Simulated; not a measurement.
# Glassy 50SiO2-17Al2O3-17Na2O-17SrO (mol %) (114 atoms): where an added charge goes

Aim: add and remove one electron in glassy 50SiO2-17Al2O3-17Na2O-17SrO (mol %) (114 atoms), with atoms held and relaxed, and read trapping energy and localisation.

Calculated with an electronic-structure code; Kohn-Sham DFT, PBE, PAW (set soft_2), plane waves.

## (1) The structure

The cell holds 114 atoms: 18 Si, 12 Al, 12 Na, 6 Sr and 66 O. Cell: a = 11.438 Å, b = 11.438 Å, c = 11.438 Å, α = 90.0°, β = 90.0°, γ = 90.0°. 114 atoms (18 Si, 12 Al, 12 Na, 6 Sr, 66 O) placed at random at 2.9 g/cm³, melted at 4000 K for 10 ps at fixed volume with the Morse and Coulomb pair potential with partial charges (Pedone, Malavasi, Menziani, Cormack and Segre, J. Phys. Chem. B 110, 11780 (2006)). Quenched from 4000 K to 300 K at 50 K/ps and fixed volume, held 10 ps at zero pressure, then minimised at fixed cell.

What the set-up can't give: The quench rate of 50 K/ps is many orders above laboratory rates, so the cell is likely richer in defects and strain than a real sample. The network of bonds at the start is that of the classical potential that made the cell, and needn't be the one that DFT or experiment would give. Sampling is at Γ alone, for a cell whose shortest periodic width is 11 Å.

## (2) Single point at the start

A single point comes first, to see the forces before anything moves.

input.yaml

```yaml
crystal:
  lattice:
    - [11.43848, 0.0, 0.0]
    - [0.0, 11.43848, 0.0]
    - [0.0, 0.0, 11.43848]
  atoms:
    - { symbol: Si, position: [0.30507, 0.09981, 0.00072] }
    - { symbol: Si, position: [0.73076, 0.83775, 0.08525] }
    - { symbol: Si, position: [0.48916, 0.21792, 0.82796] }
    - { symbol: Si, position: [0.22033, 0.25318, 0.4501] }
    - { symbol: Si, position: [0.10538, 0.41712, 0.25913] }
    - { symbol: Si, position: [0.61446, 0.79638, 0.60754] }
    - { symbol: Si, position: [0.66216, 0.49986, 0.11268] }
    - { symbol: Si, position: [0.10315, 0.87282, 0.26275] }
    - { symbol: Si, position: [0.9125, 0.24211, 0.15819] }
    - { symbol: Si, position: [0.64738, 0.01247, 0.78502] }
    - { symbol: Si, position: [0.73943, 0.55257, 0.61545] }
    - { symbol: Si, position: [0.37797, 0.64794, 0.60866] }
    - { symbol: Si, position: [0.04374, 0.28678, 0.93904] }
    - { symbol: Si, position: [0.97919, 0.83226, 0.62205] }
    - { symbol: Si, position: [0.91031, 0.53344, 0.00734] }
    - { symbol: Si, position: [0.27814, 0.68405, 0.86175] }
    - { symbol: Si, position: [0.59892, 0.97521, 0.39372] }
    - { symbol: Si, position: [0.4229, 0.37294, 0.60837] }
    - { symbol: Al, position: [0.03655, 0.65001, 0.41035] }
    - { symbol: Al, position: [0.64727, 0.24487, 0.05691] }
    - { symbol: Al, position: [0.12919, 0.90399, 0.97228] }
    - { symbol: Al, position: [0.63786, 0.44941, 0.36221] }
    - { symbol: Al, position: [0.84641, 0.99777, 0.24027] }
    - { symbol: Al, position: [0.42661, 0.60052, 0.05164] }
    - { symbol: Al, position: [0.33362, 0.99774, 0.40186] }
    - { symbol: Al, position: [0.53831, 0.99315, 0.05543] }
    - { symbol: Al, position: [0.23535, 0.44348, 0.00238] }
    - { symbol: Al, position: [0.84112, 0.62645, 0.24117] }
    - { symbol: Al, position: [0.89553, 0.77659, 0.88202] }
    - { symbol: Al, position: [0.64912, 0.23353, 0.48808] }
    - { symbol: Na, position: [0.34163, 0.85953, 0.16798] }
    - { symbol: Na, position: [0.26378, 0.9494, 0.73122] }
    - { symbol: Na, position: [0.86492, 0.08445, 0.45042] }
    - { symbol: Na, position: [0.81027, 0.80983, 0.41235] }
    - { symbol: Na, position: [0.89328, 0.05364, 0.94412] }
    - { symbol: Na, position: [0.14161, 0.66553, 0.1153] }
    - { symbol: Na, position: [0.13896, 0.12335, 0.22274] }
    - { symbol: Na, position: [0.30534, 0.56209, 0.32246] }
    - { symbol: Na, position: [0.43597, 0.11604, 0.58752] }
    - { symbol: Na, position: [0.52765, 0.4815, 0.85608] }
    - { symbol: Na, position: [0.57783, 0.76309, 0.88284] }
    - { symbol: Na, position: [0.20899, 0.82714, 0.52311] }
    - { symbol: Sr, position: [0.05253, 0.57432, 0.7306] }
    - { symbol: Sr, position: [0.7782, 0.30468, 0.77308] }
    - { symbol: Sr, position: [0.43002, 0.28886, 0.23087] }
    - { symbol: Sr, position: [0.9063, 0.37385, 0.45536] }
    - { symbol: Sr, position: [0.96922, 0.10405, 0.66153] }
    - { symbol: Sr, position: [0.50352, 0.71592, 0.30317] }
    - { symbol: O, position: [0.09535, 0.22089, 0.4969] }
    - { symbol: O, position: [0.57607, 0.12718, 0.11169] }
    - { symbol: O, position: [0.43752, 0.31478, 0.73944] }
    - { symbol: O, position: [0.38088, 0.45885, 0.02204] }
    - { symbol: O, position: [0.08283, 0.50981, 0.36326] }
    - { symbol: O, position: [0.70991, 0.6933, 0.60939] }
    - { symbol: O, position: [0.4923, 0.72734, 0.6315] }
    - { symbol: O, position: [0.60093, 0.98466, 0.91422] }
    - { symbol: O, position: [0.98492, 0.23806, 0.82841] }
    - { symbol: O, position: [0.57242, 0.59882, 0.08477] }
    - { symbol: O, position: [0.61061, 0.85487, 0.47689] }
    - { symbol: O, position: [0.7794, 0.23105, 0.56305] }
    - { symbol: O, position: [0.89725, 0.91292, 0.54597] }
    - { symbol: O, position: [0.20579, 0.57301, 0.91345] }
    - { symbol: O, position: [0.28544, 0.17689, 0.11118] }
    - { symbol: O, position: [0.97547, 0.92581, 0.28063] }
    - { symbol: O, position: [0.03748, 0.72127, 0.54649] }
    - { symbol: O, position: [0.30132, 0.32603, 0.54356] }
    - { symbol: O, position: [0.08554, 0.91194, 0.66213] }
    - { symbol: O, position: [0.87245, 0.50883, 0.62942] }
    - { symbol: O, position: [0.59474, 0.86242, 0.11157] }
    - { symbol: O, position: [0.79699, 0.25415, 0.08338] }
    - { symbol: O, position: [0.47133, 0.95888, 0.33256] }
    - { symbol: O, position: [0.63096, 0.8968, 0.70367] }
    - { symbol: O, position: [0.41224, 0.51054, 0.61998] }
    - { symbol: O, position: [0.77306, 0.06267, 0.78506] }
    - { symbol: O, position: [0.77755, 0.75042, 0.18577] }
    - { symbol: O, position: [0.40724, 0.66908, 0.91248] }
    - { symbol: O, position: [0.55182, 0.11672, 0.74616] }
    - { symbol: O, position: [0.16697, 0.456, 0.14262] }
    [... 30 atom lines left out ...]
    - { symbol: O, position: [0.13578, 0.88011, 0.12623] }
    - { symbol: O, position: [0.17306, 0.32892, 0.93011] }
    - { symbol: O, position: [0.94137, 0.57956, 0.13693] }
    - { symbol: O, position: [0.28417, 0.6714, 0.7183] }
    - { symbol: O, position: [0.52816, 0.31494, 0.5387] }
    - { symbol: O, position: [0.91629, 0.77851, 0.73373] }
kpoints:
  mp_grid: { grid: [1, 1, 1] }
hamiltonian:
  xc: pbe
scf:
  occupations: { method: fermi_dirac, width: 0.025 }
output:
  forces: true
```

Command:

```bash
dft run input.yaml --threads 4 --pin off --max-ram 8192MiB --backend cpu --events-out ev --progress --plain --runs-dir out
```

Numbers of over 12 decimals in the logs are rounded to 6 here.

Output:

```text
Engine: dft, aarch64-unknown-linux-gnu
Pseudopotentials: kind: paw
Pseudopotential: Si, paw, valence charge 4, recommended cutoff 420 eV (normal), Si.paw
Pseudopotential: Al, paw, valence charge 3, recommended cutoff 420 eV (normal), Al.paw
Pseudopotential: Na, paw, valence charge 9, recommended cutoff 420 eV (normal), Na.paw
Pseudopotential: Sr, paw, valence charge 10, recommended cutoff 420 eV (normal), Sr.paw
Pseudopotential: O, paw, valence charge 6, recommended cutoff 420 eV (normal), O.paw
[... 5 lines on functional and potentials left out ...]
Crystal: 114 atoms, lattice volume = 1496.597 Å³
Basis set: ecut = 420 eV, 29279 PW (Γ), exchange–correlation on 160×160×160 points (8 copies of the dense FFT grid, shifted against one another)
Bands: 450, of which v1, the nominal top of the filled ones, is band 336 counted from 1 (335 counted from 0)
Symmetry: 1 space group operations
Space group: P1 (ITA 1), of the structure as read, at distance tolerance 1.1e-4 Å
k-points: 1
[... 11 lines on functional and potentials left out ...]
Initial density: superposition of atomic densities (neutral atoms: chi_scale 0, normalization atom), corrected by the library's trained network
Initial wavefunctions: pseudopotential atomic-orbital guess
Functional: x = pbe(κ = 0.804, μ = 0.219515), c = pbe(β = 0.066725)
SCF iter   1: F=—  HF=-94582.810236 eV  |F-HF|=—  |Δ(HF+E_count)|=         —  Δρ=1.97e-3  dr2=9.63e-2  ethr=1.77e-3  ⟨swp⟩=7.0  Hψ=2129  notcnv=0  defer=74
preconditioner: auto → Resta (q_TF=auto, 2.387 Å⁻¹)  ε∞=3.0  [insulator: Δε(μ)=3.054 eV  Ē_g=17.074 eV  σ=0.025 eV  W_gap=1.00  n_scr=340 (ndim 8)  ℏωp=24.2 eV  f_vac=0.092  D(μ)=0.00/eV (n_scr^D=0)  ε∞_Penn≈3.0]
SCF iter   2: F=—  HF=-94582.821537 eV  |F-HF|=—  |Δ(HF+E_count)|=   1.13e-2  Δρ=1.10e-3  dr2=2.41e-2  ethr=1.43e-5  ⟨swp⟩=3.0  Hψ=842  notcnv=0  defer=109
SCF iter   3: F=—  HF=-94582.822534 eV  |F-HF|=—  |Δ(HF+E_count)|=   9.98e-4  Δρ=5.00e-4  dr2=7.08e-3  ethr=3.59e-6  ⟨swp⟩=2.0  Hψ=546  notcnv=0  defer=48
automatic band count: iteration 3 solves 389 bands in place of 450: the levels show a gap, and the empty bands left out lie too high to hold charge; the band table lists the bands solved (type scf.n_extra_bands for more)
SCF iter   4: F=—  HF=-94582.822263 eV  |F-HF|=—  |Δ(HF+E_count)|=   2.71e-4  Δρ=1.89e-4  dr2=6.09e-4  ethr=1.05e-6  ⟨swp⟩=2.0  Hψ=546  notcnv=0  defer=48
SCF iter   5: F=—  HF=-94582.822312 eV  |F-HF|=—  |Δ(HF+E_count)|=   4.96e-5  Δρ=1.14e-4  dr2=1.77e-4  ethr=9.07e-8  ⟨swp⟩=2.0  Hψ=659  notcnv=0  defer=48
SCF iter   6: F=—  HF=-94582.822377 eV  |F-HF|=—  |Δ(HF+E_count)|=   6.42e-5  Δρ=3.59e-5  dr2=1.87e-5  ethr=2.63e-8  ⟨swp⟩=3.0  Hψ=601  notcnv=0  defer=48
SCF iter   7: F=—  HF=-94582.822683 eV  |F-HF|=—  |Δ(HF+E_count)|=   3.06e-4  Δρ=1.35e-5  dr2=2.53e-6  ethr=2.78e-9  ⟨swp⟩=2.0  Hψ=725  notcnv=0  defer=48
SCF iter   8: F=—  HF=-94582.822685 eV  |F-HF|=—  |Δ(HF+E_count)|=   2.23e-6  Δρ=7.45e-6  dr2=7.33e-7  ethr=3.76e-10  ⟨swp⟩=2.0  Hψ=645  notcnv=0  defer=48
SCF iter   9: F=-94582.822685 eV  HF=-94582.822685 eV  |F-HF|=1.08e-8  |Δ(HF+E_count)|=   1.96e-7  Δρ=2.55e-6  dr2=9.04e-8  ethr=1.49e-11  ⟨swp⟩=3.0  Hψ=1642  notcnv=0
SCF 1 converged in 9 iterations: F = -94582.822685 eV  dr2 = 9.04e-8
  greatest PAW one-centre occupation: 0.999 electrons in one spin orbital (limit 2), on the Na atom at site 41 (counted from 0), in its partial waves of l = 0
SCF converged after 9 iterations
Free energy (F): -94582.822685 eV
Harris-Foulkes:  -94582.822685 eV  (|F-HF|=1.08e-8)
Internal energy: -94582.822685 eV  (E = F + TS)
E sigma→0 (E₀):  -94582.822685 eV
Fermi energy:    6.568563 eV
--- Per-component energies (eV) ---
  E_band       = -4335.791542
  E_kinetic    = 15858.890955
  E_local      = -50112.946450  (includes V_loc(G=0)·N_el)
  E_nonlocal   = 6335.514641
  E_hartree    = 17956.617451
  E_xc         = -7938.217023
  E_vxc        = -9094.382764  (∫ρ·V_xc dr)
  E_paw        = -44660.052068  (= ΣΔE_a)
  E_vpaw       = -3236.266182  (= ΣTr[D̂ρ^β])
  E_aug_tail   = 0.167701  (compensation charges beyond the density's cutoff)
  E_ewald      = -32022.797893
  E_smearing   = -0.000000  (= −TS)
  E_closure    = -0.000000  (closes the sum)
  Σ components = -94582.822685   (vs F -94582.822685, Δ=0.00e0)
--- Forces (eV/Å), atoms counted from 1 ---
  atom   1  Si     1.26956770    -0.80939437     0.53419830
  atom   2  Si     1.17414180    -0.11575950     0.44953659
  atom   3  Si     0.94356180    -1.37738602     0.16805797
  atom   4  Si     0.18661935     0.04725918     0.39656180
  atom   5  Si    -0.76027001    -0.87665427     0.08979112
  atom   6  Si    -0.51902386    -0.66606538    -0.25639766
  atom   7  Si     1.89373838     0.30884129     0.23734753
  atom   8  Si    -0.23217899     0.61960617    -0.18413745
  atom   9  Si     0.46479352     1.29584259    -1.33945908
  atom  10  Si    -1.34552631     0.51883546     1.27648251
  atom  11  Si    -1.23494894    -0.76659771     0.10405016
  atom  12  Si     0.42373540    -0.28163361     0.36398041
  atom  13  Si    -0.85333220     2.01496230     2.18732634
  atom  14  Si     0.45253448     0.46951459    -0.37739188
[...]
atom 113  O      0.18466819    -0.42909520    -0.16653924
  atom 114  O     -0.68093494    -1.66506843     0.51772851
  max |Σ_I F_I| component: 1.56e-4 eV/Å
```

Elapsed: 20 s, on 4 threads of Arm Neoverse V1, shared host; peak memory 2.1 GiB.

The column dr2 measures how far the density is from self-consistency, as an energy; F and HF (Harris–Foulkes) agree once it is small.

The r.m.s. force at the start is 0.82 eV/Å.

## (3) Relaxation

The atoms are relaxed in the fixed cell, aiming at the force tolerance of the input.

input.yaml

```yaml
crystal:
  lattice:
    - [11.43848, 0.0, 0.0]
    - [0.0, 11.43848, 0.0]
    - [0.0, 0.0, 11.43848]
  atoms:
    [... the 114 atom lines of step 2 ...]
kpoints:
  mp_grid: { grid: [1, 1, 1] }
hamiltonian:
  xc: pbe
scf:
  occupations: { method: fermi_dirac, width: 0.025 }
output:
  forces: true
relax:
  f_tol: 0.05
  max_steps: 120
```

Output:

```text
[...]
Crystal: 114 atoms, lattice volume = 1496.597 Å³
Basis set: ecut = 420 eV, 29279 PW (Γ), exchange–correlation on 160×160×160 points (8 copies of the dense FFT grid, shifted against one another)
Bands: 450, of which v1, the nominal top of the filled ones, is band 336 counted from 1 (335 counted from 0)
Symmetry: 1 space group operations
[...]
k-points: 1
[...]
SCF iter   1: F=—  HF=-94582.810236 eV  |F-HF|=—  |Δ(HF+E_count)|=         —  Δρ=1.97e-3  dr2=9.63e-2  ethr=1.77e-3  ⟨swp⟩=7.0  Hψ=2129  notcnv=0  defer=74
[...]
SCF iter   6: F=-94582.822677 eV  HF=-94582.822676 eV  |F-HF|=1.14e-6  |Δ(HF+E_count)|=   1.35e-5  Δρ=3.58e-5  dr2=1.87e-5  ethr=9.30e-9  ⟨swp⟩=2.0  Hψ=1390  notcnv=0
SCF 1 converged in 6 iterations: F = -94582.822677 eV  dr2 = 1.87e-5
[...]
relax step   1: F+E_penalty+E_count = -94582.82267750 eV  Δ(F+E_penalty+E_count) = +0.000e0 eV  max|allowed force component| = 2.706e0 eV/Å  Δτ_max = 0.0000 Å  (6 SCF iters, dr2 threshold 6.25e-5 eV, accepted)
[...]
relax step   2: F+E_penalty+E_count = -94585.74306741 eV  Δ(F+E_penalty+E_count) = -2.920e0 eV  max|allowed force component| = 1.490e0 eV/Å  Δτ_max = 0.1942 Å  (6 SCF iters, dr2 threshold 1.00e-4 eV, accepted)
[...]
relax step   3: F+E_penalty+E_count = -94587.31388365 eV  Δ(F+E_penalty+E_count) = -1.571e0 eV  max|allowed force component| = 8.644e-1 eV/Å  Δτ_max = 0.1332 Å  (6 SCF iters, dr2 threshold 1.00e-4 eV, accepted)
relax step   4: F+E_penalty+E_count = -94587.81853147 eV  Δ(F+E_penalty+E_count) = -5.046e-1 eV  max|allowed force component| = 4.984e-1 eV/Å  Δτ_max = 0.2000 Å  (7 SCF iters, dr2 threshold 1.00e-4 eV, accepted)
relax step   5: F+E_penalty+E_count = -94587.95807012 eV  Δ(F+E_penalty+E_count) = -1.395e-1 eV  max|allowed force component| = 2.764e-1 eV/Å  Δτ_max = 0.1408 Å  (6 SCF iters, dr2 threshold 8.26e-5 eV, accepted)
relax step   6: F+E_penalty+E_count = -94588.02244511 eV  Δ(F+E_penalty+E_count) = -6.437e-2 eV  max|allowed force component| = 1.959e-1 eV/Å  Δτ_max = 0.2000 Å  (7 SCF iters, dr2 threshold 2.35e-5 eV, accepted)
relax step   7: F+E_penalty+E_count = -94588.00386535 eV  Δ(F+E_penalty+E_count) = +1.858e-2 eV  max|allowed force component| = 2.096e-1 eV/Å  Δτ_max = 0.2000 Å  (7 SCF iters, dr2 threshold 1.18e-5 eV, rejected (line search))
[...]
relax step   8: F+E_penalty+E_count = -94588.06452040 eV  Δ(F+E_penalty+E_count) = -4.208e-2 eV  max|allowed force component| = 4.328e-2 eV/Å  Δτ_max = 0.1000 Å  (10 SCF iters, accepted)
SCF converged after 10 iterations
Free energy (F): -94588.064520 eV
[...]
Internal energy: -94588.064520 eV  (E = F + TS)
E sigma→0 (E₀):  -94588.064520 eV
Fermi energy:    6.564571 eV
[...]
--- Forces (eV/Å), atoms counted from 1 ---
  atom   1  Si     0.01376583     0.01140592    -0.00431220
  atom   2  Si     0.00015187    -0.01389221    -0.00355148
  atom   3  Si     0.00374060     0.01162244    -0.01028490
  atom   4  Si    -0.01872344     0.00033997     0.01094347
  atom   5  Si    -0.00491596    -0.01384133     0.00434884
  atom   6  Si     0.02921632    -0.00306070     0.00107560
  atom   7  Si     0.01679832    -0.00254071    -0.00627005
  atom   8  Si    -0.01797565     0.01721271    -0.00513786
  atom   9  Si    -0.00302374     0.00653026     0.00150255
  atom  10  Si    -0.01123793     0.02316908     0.00178956
  atom  11  Si    -0.00212775    -0.00410892    -0.00538815
  atom  12  Si    -0.00020998    -0.00728106     0.00789893
  atom  13  Si     0.01831949    -0.00094647     0.00166873
  atom  14  Si    -0.01874473    -0.03253623    -0.00175621
[...]
atom 113  O      0.00061306    -0.01554146     0.00145289
  atom 114  O      0.00307421     0.01717415    -0.00952710
  max |Σ_I F_I| component: 2.08e-4 eV/Å
--- Relaxed structure (8 steps of the walk, 7 accepted, 0 SCFs on fresh bases) ---
  F+E_penalty+E_count = -94588.06452040 eV   max|allowed force component| = 4.328e-2 eV/Å
  atoms:
    - { symbol: Si, position: [0.309181, 0.093639, -0.00957412] }
    - { symbol: Si, position: [0.727495, 0.838680, 0.082479] }
    - { symbol: Si, position: [0.494992, 0.215501, 0.820811] }
    - { symbol: Si, position: [0.219656, 0.253146, 0.452865] }
[...]
- { symbol: O, position: [0.924868, 0.762530, 0.731963] }
```

Run time: 2.2 min. Hardware: 4 threads; peak memory 2.1 GiB.

The relaxation converged after 8 steps, 5.24 eV below its start, with a largest force component of 0.043 eV/Å.

(Part 1 of 4 ends here.)

[Logs are printed without paths, hosts, clocks, repeated set-up lines and the standing remarks that a program may print on its own settings, such as how far it seeks lower states.]

[Hosts, paths, dates, database ids (printed as entryN), source tags and the programs' standing remarks are cut or masked in the printed files.]
